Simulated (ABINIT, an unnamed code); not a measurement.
# Mg3Sb2 (P-3m1): zone-centre phonons, part 2 of 3

Which modes does Mg3Sb2 (P-3m1) have at the zone centre?

ABINIT 10.8.3; DFT LDA, scalar-relativistic, plane waves, HGH norm-conserving pseudopotentials.

So far. Step 2 (Relaxing the cell and atoms): The volume changes by -0.7 % from the cell with which this run began. Step 4 (Linear response at Γ): The acoustic modes at Γ come out as far as 0.7 cm⁻¹ from zero, where they should vanish, a small numerical error. The relaxed cell has a = 4.489, c = 7.103 Å (conventional setting).

The database entry behind the starting cell differs from later determinations by our own check (about 0.5 % long), so it need not match the best structure at ambient conditions.

## Step 5: Zone-centre analysis

anaddb reads the merged derivatives and imposes the acoustic sum rule.

The input, anaddb.abi:

```
ddb_filepath "gamma_DDB"
output_file "anaddb.abo"
outdata_prefix "anaddb"
asr 1
chneut 1
enunit 2
eivec 1
nph1l 1
qph1l 0.0 0.0 0.0 1.0
```

The input, mrgddb.in:

```
gamma_DDB
merged
2
dfpt_gammao_DDB
gso_DDB
```

Launch:

```sh
$ mrgddb < mrgddb.in > mrgddb.log
$ OMP_NUM_THREADS=1 anaddb anaddb.abi > anaddb.log
```

anaddb.abo, the main output file:

```text
-outvars_anaddb: echo values of input variables ----------------------

 Miscellaneous information :
      enunit         2
       eivec         1
         asr         1
 First list of wavevector (reduced coord.) :
       nph1l         1
       qph1l
                     0.00000000E+00  0.00000000E+00  0.00000000E+00    1.000E+00

================================================================================

 read the DDB information and perform some checks

  ==== Info on the Cryst% object ====
 Real(R)+Recip(G) space primitive vectors, cartesian coordinates (Bohr,Bohr^-1):
 R(1)=  8.4831572  0.0000000  0.0000000  G(1)=  0.1178806  0.0680584  0.0000000
 R(2)= -4.2415786  7.3466297  0.0000000  G(2)=  0.0000000  0.1361168  0.0000000
 R(3)=  0.0000000  0.0000000 13.4230053  G(3)=  0.0000000  0.0000000  0.0744990
 Unit cell volume ucvol=  8.3655678E+02 bohr^3
 Angles (23,13,12)=  9.00000000E+01  9.00000000E+01  1.20000000E+02 degrees
 Time-reversal symmetry is present
 Reduced atomic positions [iatom, xred, symbol]:
    1)    0.3333333  0.6666667  0.6324528  Mg
    2)    0.6666667  0.3333333  0.3675472  Mg
    3)    0.0000000  0.0000000  0.0000000  Mg
    4)    0.3333333  0.6666667  0.2260267  Sb
    5)    0.6666667  0.3333333  0.7739733  Sb

 DDB file with 3 blocks has been read.

================================================================================

 Treat the first list of vectors

  Phonon wavevector (reduced coordinates) :  0.00000  0.00000  0.00000
 Phonon energies in Hartree :
   0.000000E+00  0.000000E+00  0.000000E+00  3.494302E-04  3.494302E-04
   5.410950E-04  5.867028E-04  5.867028E-04  6.682620E-04  9.973782E-04
   1.014484E-03  1.014484E-03  1.101044E-03  1.101044E-03  1.138177E-03
 Phonon energies in meV     :
-  0.000000E+00  0.000000E+00  0.000000E+00  9.508480E+00  9.508480E+00
-  1.472394E+01  1.596500E+01  1.596500E+01  1.818433E+01  2.714004E+01
-  2.760550E+01  2.760550E+01  2.996093E+01  2.996093E+01  3.097137E+01
 Phonon frequencies in cm-1    :
-  0.000000E+00  0.000000E+00  0.000000E+00  7.669106E+01  7.669106E+01
-  1.187566E+02  1.287664E+02  1.287664E+02  1.466665E+02  2.188992E+02
-  2.226534E+02  2.226534E+02  2.416512E+02  2.416512E+02  2.498010E+02
 Phonon frequencies in Thz     :
-  0.000000E+00  0.000000E+00  0.000000E+00  2.299140E+00  2.299140E+00
-  3.560234E+00  3.860319E+00  3.860319E+00  4.396952E+00  6.562433E+00
-  6.674981E+00  6.674981E+00  7.244520E+00  7.244520E+00  7.488845E+00
 Phonon energies in Kelvin  :
-  0.000000E+00  0.000000E+00  0.000000E+00  1.103413E+02  1.103413E+02
-  1.708643E+02  1.852661E+02  1.852661E+02  2.110204E+02  3.149471E+02
-  3.203486E+02  3.203486E+02  3.476821E+02  3.476821E+02  3.594079E+02

 Eigendisplacements
 (will be given, for each mode : in cartesian coordinates
   for each atom the real part of the displacement vector,
   then the imaginary part of the displacement vector - absolute values smaller than 1.0d-7 are set to zero)
  Mode number    1   Energy    0.000000E+00
 Attention : low frequency mode.
   (Could be unstable or acoustic mode)
-  1  0.00000000E+00  0.00000000E+00 -1.31670140E-03
-     0.00000000E+00  0.00000000E+00  0.00000000E+00
-  2  0.00000000E+00  0.00000000E+00 -1.31670140E-03
-     0.00000000E+00  0.00000000E+00  0.00000000E+00
-  3  0.00000000E+00  0.00000000E+00 -1.31670141E-03
-     0.00000000E+00  0.00000000E+00  0.00000000E+00
-  4  0.00000000E+00  0.00000000E+00 -1.31670141E-03
-     0.00000000E+00  0.00000000E+00  0.00000000E+00
-  5  0.00000000E+00  0.00000000E+00 -1.31670141E-03
-     0.00000000E+00  0.00000000E+00  0.00000000E+00
  Mode number    2   Energy    0.000000E+00
 Attention : low frequency mode.
   (Could be unstable or acoustic mode)
-  1  0.00000000E+00 -1.31670075E-03  0.00000000E+00
-     0.00000000E+00  0.00000000E+00  0.00000000E+00
-  2  0.00000000E+00 -1.31670075E-03  0.00000000E+00
-     0.00000000E+00  0.00000000E+00  0.00000000E+00
-  3  0.00000000E+00 -1.31671229E-03  0.00000000E+00
-     0.00000000E+00  0.00000000E+00  0.00000000E+00
-  4  0.00000000E+00 -1.31670045E-03  0.00000000E+00
-     0.00000000E+00  0.00000000E+00  0.00000000E+00
-  5  0.00000000E+00 -1.31670045E-03  0.00000000E+00
-     0.00000000E+00  0.00000000E+00  0.00000000E+00
  Mode number    3   Energy    0.000000E+00
 Attention : low frequency mode.
   (Could be unstable or acoustic mode)
-  1  1.31670075E-03  0.00000000E+00  0.00000000E+00
-     0.00000000E+00  0.00000000E+00  0.00000000E+00
-  2  1.31670075E-03  0.00000000E+00  0.00000000E+00
-     0.00000000E+00  0.00000000E+00  0.00000000E+00
-  3  1.31671229E-03  0.00000000E+00  0.00000000E+00
-     0.00000000E+00  0.00000000E+00  0.00000000E+00
-  4  1.31670045E-03  0.00000000E+00  0.00000000E+00
-     0.00000000E+00  0.00000000E+00  0.00000000E+00
-  5  1.31670045E-03  0.00000000E+00  0.00000000E+00
-     0.00000000E+00  0.00000000E+00  0.00000000E+00
  Mode number    4   Energy    3.494302E-04
-  1  0.00000000E+00  9.61400256E-04  0.00000000E+00
-     0.00000000E+00  0.00000000E+00  0.00000000E+00
-  2  0.00000000E+00 -9.61400256E-04  0.00000000E+00
-     0.00000000E+00  0.00000000E+00  0.00000000E+00
-  3  0.00000000E+00  0.00000000E+00  0.00000000E+00
-     0.00000000E+00  0.00000000E+00  0.00000000E+00
-  4  0.00000000E+00 -1.43816810E-03  0.00000000E+00
-     0.00000000E+00  0.00000000E+00  0.00000000E+00
-  5  0.00000000E+00  1.43816810E-03  0.00000000E+00
-     0.00000000E+00  0.00000000E+00  0.00000000E+00
  Mode number    5   Energy    3.494302E-04
-  1  9.61400256E-04  0.00000000E+00  0.00000000E+00
-     0.00000000E+00  0.00000000E+00  0.00000000E+00
-  2 -9.61400256E-04  0.00000000E+00  0.00000000E+00
-     0.00000000E+00  0.00000000E+00  0.00000000E+00
-  3  0.00000000E+00  0.00000000E+00  0.00000000E+00
-     0.00000000E+00  0.00000000E+00  0.00000000E+00
-  4 -1.43816810E-03  0.00000000E+00  0.00000000E+00
-     0.00000000E+00  0.00000000E+00  0.00000000E+00
-  5  1.43816810E-03  0.00000000E+00  0.00000000E+00
-     0.00000000E+00  0.00000000E+00  0.00000000E+00
  Mode number    6   Energy    5.410950E-04
;  1  0.00000000E+00  0.00000000E+00  4.07653320E-04
;     0.00000000E+00  0.00000000E+00  0.00000000E+00
;  2  0.00000000E+00  0.00000000E+00 -4.07653320E-04
;     0.00000000E+00  0.00000000E+00  0.00000000E+00
;  3  0.00000000E+00  0.00000000E+00  0.00000000E+00
;     0.00000000E+00  0.00000000E+00  0.00000000E+00
;  4  0.00000000E+00  0.00000000E+00  1.48985415E-03
;     0.00000000E+00  0.00000000E+00  0.00000000E+00
;  5  0.00000000E+00  0.00000000E+00 -1.48985415E-03
;     0.00000000E+00  0.00000000E+00  0.00000000E+00
  Mode number    7   Energy    5.867028E-04
-  1  0.00000000E+00 -2.75882507E-04  0.00000000E+00
-     0.00000000E+00  0.00000000E+00  0.00000000E+00
-  2  0.00000000E+00 -2.75882507E-04  0.00000000E+00
-     0.00000000E+00  0.00000000E+00  0.00000000E+00
-  3  0.00000000E+00  4.56213852E-03  0.00000000E+00
-     0.00000000E+00  0.00000000E+00  0.00000000E+00
-  4  0.00000000E+00 -4.00290432E-04  0.00000000E+00
-     0.00000000E+00  0.00000000E+00  0.00000000E+00
-  5  0.00000000E+00 -4.00290432E-04  0.00000000E+00
-     0.00000000E+00  0.00000000E+00  0.00000000E+00
  Mode number    8   Energy    5.867028E-04
-  1  2.75882507E-04  0.00000000E+00  0.00000000E+00
-     0.00000000E+00  0.00000000E+00  0.00000000E+00
-  2  2.75882507E-04  0.00000000E+00  0.00000000E+00
-     0.00000000E+00  0.00000000E+00  0.00000000E+00
-  3 -4.56213852E-03  0.00000000E+00  0.00000000E+00
-     0.00000000E+00  0.00000000E+00  0.00000000E+00
-  4  4.00290432E-04  0.00000000E+00  0.00000000E+00
-     0.00000000E+00  0.00000000E+00  0.00000000E+00
-  5  4.00290432E-04  0.00000000E+00  0.00000000E+00
-     0.00000000E+00  0.00000000E+00  0.00000000E+00
  Mode number    9   Energy    6.682620E-04
;  1  0.00000000E+00  0.00000000E+00  1.54016845E-03
;     0.00000000E+00  0.00000000E+00  0.00000000E+00
;  2  0.00000000E+00  0.00000000E+00  1.54016845E-03
;     0.00000000E+00  0.00000000E+00  0.00000000E+00
;  3  0.00000000E+00  0.00000000E+00  3.64799361E-03
;     0.00000000E+00  0.00000000E+00  0.00000000E+00
;  4  0.00000000E+00  0.00000000E+00 -6.71573075E-04
;     0.00000000E+00  0.00000000E+00  0.00000000E+00
;  5  0.00000000E+00  0.00000000E+00 -6.71573075E-04
;     0.00000000E+00  0.00000000E+00  0.00000000E+00
  Mode number   10   Energy    9.973782E-04
;  1  0.00000000E+00  0.00000000E+00  3.33453882E-03
;     0.00000000E+00  0.00000000E+00  0.00000000E+00
;  2  0.00000000E+00  0.00000000E+00 -3.33453882E-03
;     0.00000000E+00  0.00000000E+00  0.00000000E+00
;  3  0.00000000E+00  0.00000000E+00  0.00000000E+00
;     0.00000000E+00  0.00000000E+00  0.00000000E+00
;  4  0.00000000E+00  0.00000000E+00 -1.82137328E-04
;     0.00000000E+00  0.00000000E+00  0.00000000E+00
;  5  0.00000000E+00  0.00000000E+00  1.82137328E-04
;     0.00000000E+00  0.00000000E+00  0.00000000E+00
  Mode number   11   Energy    1.014484E-03
-  1  0.00000000E+00 -3.07823299E-03  0.00000000E+00
-     0.00000000E+00  0.00000000E+00  0.00000000E+00
-  2  0.00000000E+00 -3.07823299E-03  0.00000000E+00
-     0.00000000E+00  0.00000000E+00  0.00000000E+00
-  3  0.00000000E+00  1.54342393E-04  0.00000000E+00
-     0.00000000E+00  0.00000000E+00  0.00000000E+00
-  4  0.00000000E+00  5.99088374E-04  0.00000000E+00
-     0.00000000E+00  0.00000000E+00  0.00000000E+00
-  5  0.00000000E+00  5.99088374E-04  0.00000000E+00
-     0.00000000E+00  0.00000000E+00  0.00000000E+00
  Mode number   12   Energy    1.014484E-03
-  1  3.07823299E-03  0.00000000E+00  0.00000000E+00
-     0.00000000E+00  0.00000000E+00  0.00000000E+00
-  2  3.07823299E-03  0.00000000E+00  0.00000000E+00
-     0.00000000E+00  0.00000000E+00  0.00000000E+00
-  3 -1.54342393E-04  0.00000000E+00  0.00000000E+00
-     0.00000000E+00  0.00000000E+00  0.00000000E+00
-  4 -5.99088374E-04  0.00000000E+00  0.00000000E+00
-     0.00000000E+00  0.00000000E+00  0.00000000E+00
-  5 -5.99088374E-04  0.00000000E+00  0.00000000E+00
-     0.00000000E+00  0.00000000E+00  0.00000000E+00
  Mode number   13   Energy    1.101044E-03
-  1  0.00000000E+00 -3.21885693E-03  0.00000000E+00
-     0.00000000E+00  0.00000000E+00  0.00000000E+00
-  2  0.00000000E+00  3.21885693E-03  0.00000000E+00
-     0.00000000E+00  0.00000000E+00  0.00000000E+00
-  3  0.00000000E+00  0.00000000E+00  0.00000000E+00
-     0.00000000E+00  0.00000000E+00  0.00000000E+00
-  4  0.00000000E+00 -4.29548504E-04  0.00000000E+00
-     0.00000000E+00  0.00000000E+00  0.00000000E+00
-  5  0.00000000E+00  4.29548504E-04  0.00000000E+00
-     0.00000000E+00  0.00000000E+00  0.00000000E+00
  Mode number   14   Energy    1.101044E-03
-  1  3.21885693E-03  0.00000000E+00  0.00000000E+00
-     0.00000000E+00  0.00000000E+00  0.00000000E+00
-  2 -3.21885693E-03  0.00000000E+00  0.00000000E+00
-     0.00000000E+00  0.00000000E+00  0.00000000E+00
-  3  0.00000000E+00  0.00000000E+00  0.00000000E+00
-     0.00000000E+00  0.00000000E+00  0.00000000E+00
-  4  4.29548504E-04  0.00000000E+00  0.00000000E+00
-     0.00000000E+00  0.00000000E+00  0.00000000E+00
-  5 -4.29548504E-04  0.00000000E+00  0.00000000E+00
-     0.00000000E+00  0.00000000E+00  0.00000000E+00
  Mode number   15   Energy    1.138177E-03
;  1  0.00000000E+00  0.00000000E+00  2.67946057E-03
;     0.00000000E+00  0.00000000E+00  0.00000000E+00
;  2  0.00000000E+00  0.00000000E+00  2.67946057E-03
;     0.00000000E+00  0.00000000E+00  0.00000000E+00
;  3  0.00000000E+00  0.00000000E+00 -2.74392068E-03
;     0.00000000E+00  0.00000000E+00  0.00000000E+00
;  4  0.00000000E+00  0.00000000E+00 -2.61010345E-04
;     0.00000000E+00  0.00000000E+00  0.00000000E+00
;  5  0.00000000E+00  0.00000000E+00 -2.61010345E-04
;     0.00000000E+00  0.00000000E+00  0.00000000E+00

 Analysis of degeneracies and characters (maximum tolerance=1.00E-06 a.u.)
 For each vibration mode, or group of modes if degenerate,
 the characters are given for each symmetry operation (see the list in the log file).
 Symmetry characters of vibration mode #   1
       degenerate with vibration modes #   2 to    3
  3.0 -3.0  1.0 -1.0 -0.0  0.0  1.0 -1.0 -0.0  0.0  1.0 -1.0
 Symmetry characters of vibration mode #   4
        degenerate with vibration mode #   5
  2.0  2.0 -0.0 -0.0 -1.0 -1.0 -0.0 -0.0 -1.0 -1.0  0.0  0.0
 Symmetry characters of vibration mode #   6
  1.0  1.0  1.0  1.0  1.0  1.0  1.0  1.0  1.0  1.0  1.0  1.0
 Symmetry characters of vibration mode #   7
        degenerate with vibration mode #   8
  2.0 -2.0  0.0  0.0 -1.0  1.0  0.0 -0.0 -1.0  1.0 -0.0  0.0
 Symmetry characters of vibration mode #   9
  1.0 -1.0  1.0 -1.0  1.0 -1.0  1.0 -1.0  1.0 -1.0  1.0 -1.0
 Symmetry characters of vibration mode #  10
  1.0  1.0  1.0  1.0  1.0  1.0  1.0  1.0  1.0  1.0  1.0  1.0
 Symmetry characters of vibration mode #  11
        degenerate with vibration mode #  12
  2.0 -2.0  0.0 -0.0 -1.0  1.0  0.0 -0.0 -1.0  1.0 -0.0  0.0
 Symmetry characters of vibration mode #  13
        degenerate with vibration mode #  14
  2.0  2.0 -0.0 -0.0 -1.0 -1.0  0.0  0.0 -1.0 -1.0  0.0  0.0
 Symmetry characters of vibration mode #  15
  1.0 -1.0  1.0 -1.0  1.0 -1.0  1.0 -1.0  1.0 -1.0  1.0 -1.0
-
```

No LO-TO term; unit eigenvectors of the mass-weighted matrix, from anaddb's displacements. The modes at Γ (shares of kinetic energy by element, %):

```tsv
mode	frequency (cm⁻¹)	Mg %	Sb %
1	0.0	23	77
2	0.0	23	77
3	0.0	23	77
4	76.7	8	92
5	76.7	8	92
6	118.8	1	99
7	128.8	93	7
8	128.8	93	7
9	146.7	80	20
10	218.9	99	1
11	222.7	84	16
12	222.7	84	16
13	241.7	92	8
14	241.7	92	8
15	249.8	97	3
```

Displacements in mode 4 (76.7 cm⁻¹), the largest set to 1:
```
Mg1  0.00  0.67  0.00
Mg2  0.00 -0.67  0.00
Mg3  0.00  0.00  0.00
Sb4  0.00 -1.00  0.00
Sb5  0.00  1.00  0.00
```

Displacements in mode 15 (249.8 cm⁻¹), the largest set to 1:
```
Mg1  0.00  0.00  0.98
Mg2  0.00  0.00  0.98
Mg3  0.00  0.00 -1.00
Sb4  0.00  0.00 -0.10
Sb5  0.00  0.00 -0.10
```

The rule moves no optical mode by more than 0.1 cm⁻¹.

(Continued in part 3 of 3.)

[Host names and launcher messages were left out of these logs when they were recorded.]

[Logs are printed without paths, hosts, clocks, repeated set-up lines and the standing remarks that a program may print on its own settings, such as how far it seeks lower states.]

[Hosts, paths, dates, database ids (printed as entryN), source tags and the programs' standing remarks are cut or masked in the printed files.]
